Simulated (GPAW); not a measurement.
# Cost against accuracy in the optics of BeSe, part 2 of 2

How far do the settings move the optical read-outs of BeSe? The cell comes from an older database entry, whose edges can differ from later determinations, mostly by under a per cent.

GPAW 26.7.0; DFT, PBE, plane-wave PAW (GPAW data sets), scalar-relativistic, RPA, optical limit.

So far. Step 6 (Scissors of 1.2 eV): ε∞ goes from 5.67 to 5.03 and the main peak goes from 6.30 to 7.49 eV, at about the same cost with the bands' step included (this step alone took 4.5 s, against 4.5 s).

The database entry behind the starting cell differs from later determinations by our own check (about 1.3 % short), so it need not match the best structure at ambient conditions.

**7. Scissors of 1.6 eV (continued)**

The runs together. The Im ε by photon energy; read off at these points:

```
photon energy (eV)  base run  scissors of 1.6 eV
              0.00         0                   0
              0.50    0.0150             0.00777
              1.00    0.0311              0.0159
              1.50    0.0499              0.0248
              2.00    0.0733              0.0350
              2.50     0.105              0.0472
              3.00     0.151              0.0624
              3.50     0.228              0.0825
              4.00     0.379               0.110
              4.50     0.862               0.151
              5.00      3.59               0.219
              5.50      7.92               0.348
              6.00      13.8               0.703
              6.28      16.7                1.47
              6.50      13.4                2.88
              7.00      12.9                7.25
              7.50      8.23                12.3
              7.91      7.17                16.8
              8.00      6.44                15.6
              8.50      5.11                12.6
              9.00      5.29                9.43
              9.50      4.52                7.33
             10.00      2.32                5.26
             10.50      1.66                5.50
             11.00      2.59                5.00
             11.50      2.19                2.64
             12.00      1.68                1.77
             12.50      1.30                2.49
             13.00      1.50                2.09
             13.50      1.17                1.95
```

ε∞ goes from 5.67 to 4.85 and the main peak goes from 6.30 to 7.89 eV, at about the same cost with the bands' step included (this step alone took 4.5 s, against 4.5 s).

**8. Scissors of 2 eV**

df.py reads:

```python
from gpaw.response.df import DielectricFunction

df = DielectricFunction('full.gpw', frequencies={'type': 'nonlinear', 'domega0': 0.03, 'omega2': 8},
                        ecut=50,
                        eta=0.15,
                        nbands=30,
                        eshift=2.0,
                        txt='df.txt')
for direction in ['x']:
    df.get_dielectric_function(xc='RPA', direction=direction, filename=f'df_{direction}.csv')
```

Started as:

```console
$ OMP_NUM_THREADS=1 python df.py
```

Numbers of over 12 decimals in the logs are rounded to 6 here.

The log of the run:

```text
Using integrator: PointIntegrator
NonLinearFrequencyDescriptor(from 0.000 to 60.499 eV, 489 points)
Nonperiodic BCs:  [False False False]
Using integrator: PointIntegrator
NonLinearFrequencyDescriptor(from 0.000 to 60.499 eV, 489 points)
Nonperiodic BCs:  [False False False]

Calculating chi0 body with:
    Ground state adapter containing:
    Number of spins: 1
    Number of kpoints: 1728
    Number of irreducible kpoints: 72
    Number of completely occupied states: 4
    Number of partially occupied states: 4

    Linear response parametrization:
    q_c: [0.0, 0.0, 0.0]
[...]
Calculating chi0 optical extensions with:
    Ground state adapter containing:
    Number of spins: 1
    Number of kpoints: 1728
    Number of irreducible kpoints: 72
    Number of completely occupied states: 4
    Number of partially occupied states: 4

    Linear response parametrization:
    Number of frequency points: 489
    Planewave cutoff: 50.0
    Number of bands: 30
    Number of planewaves: 27
    Broadening (eta): 0.15
Integrating chi0 head and wings.

Symmetries of q_c:
    Direct symmetries (Uq -> q): 24
    Indirect symmetries (TUq -> q): 24
In total 48 allowed symmetries.

72 groups of equivalent kpoints. 95.833333% reduction.

Integral kind: spectral function wings
```

Elapsed: 4.5 s, on 1 thread of Arm Neoverse V1, shared host; peak memory 0.18 GiB.

Read-outs, printed or worked out from the files:

```
electronic dielectric constant ε∞, mean over x, y and z (by symmetry where fewer were run) : 4.692
main peak of Im epsilon, first axis                                                        : 8.298 eV
```

The runs together. Im ε against photon energy; read off at these points:

```
photon energy (eV)  base run  scissors of 2 eV
              0.00         0                 0
              0.50    0.0150           0.00674
              1.00    0.0311            0.0138
              1.50    0.0499            0.0214
              2.00    0.0733            0.0300
              2.50     0.105            0.0401
              3.00     0.151            0.0525
              3.50     0.228            0.0682
              4.00     0.379            0.0893
              4.50     0.862             0.119
              5.00      3.59             0.164
              5.50      7.92             0.239
              6.00      13.8             0.391
              6.28      16.7             0.570
              6.50      13.4             0.876
              7.00      12.9              3.61
              7.50      8.23              7.96
              8.00      6.44              13.9
              8.27      5.15              16.7
              8.50      5.11              13.5
              9.00      5.29              13.0
              9.50      4.52              8.37
             10.00      2.32              6.53
             10.50      1.66              5.18
             11.00      2.59              5.39
             11.50      2.19              4.61
             12.00      1.68              2.38
             12.50      1.30              1.70
             13.00      1.50              2.66
             13.50      1.17              2.24
```

ε∞ goes from 5.67 to 4.69 and the main peak goes from 6.30 to 8.30 eV, at about the same cost with the bands' step included (this step alone took 4.5 s, against 4.5 s).

**9. Cost and result**

Times include the step that made the bands; memory is that of the last step alone.

Times are for 1 thread of Arm Neoverse V1, shared host. The series side by side:

```
no.                       run  electronic dielectric constant ε∞, mean over x, y and z (by symmetry where fewer were run)  main peak of Im epsilon, first axis (eV)  time  memory (GiB)
  1  dielectric function, RPA                                                                                       5.671                                     6.296  45 s          0.19
  2        scissors of 0.4 eV                                                                                       5.434                                     6.697  45 s          0.19
  3        scissors of 0.8 eV                                                                                       5.220                                     7.094  45 s          0.19
  4        scissors of 1.2 eV                                                                                       5.027                                     7.493  45 s          0.18
  5        scissors of 1.6 eV                                                                                       4.851                                     7.894  45 s          0.18
  6          scissors of 2 eV                                                                                       4.692                                     8.298  45 s          0.18
```

**10. Outcome**

```yaml
electronic_dielectric_constant_eps_infinity_mean_over_x_y_and_z_by_symmetry_where_fewer_were_run_rpa: 5.67
main_peak_of_im_epsilon_first_axis: 6.30 eV
```

**Reading.** ε∞ moves most in “scissors of 2 eV” (-17 %), “scissors of 1.6 eV” (-14 %) and “scissors of 1.2 eV” (-11 %). On the mesh the gap is 2.53 eV and the least direct gap 4.70 eV, so on this mesh the band edges lie at different points. Across the runs of step 9 the electronic dielectric constant ε∞, mean over x, y and z (by symmetry where fewer were run) runs from 4.69 (scissors of 2 eV) to 5.67 (dielectric function, RPA). Excitons and phonon-assisted transitions are missing; PBE gaps are as a rule too small, which pulls the onset down and ε∞ up. The sum runs over mesh points, so small or evenly spaced maxima can still be ripples of the mesh.

[Machine, clock and banner lines and Python warnings are left out of the logs.]

[Logs are printed without paths, hosts, clocks, repeated set-up lines and the standing remarks that a program may print on its own settings, such as how far it seeks lower states.]

[Hosts, paths, dates, database ids (printed as entryN), source tags and the programs' standing remarks are cut or masked in the printed files.]
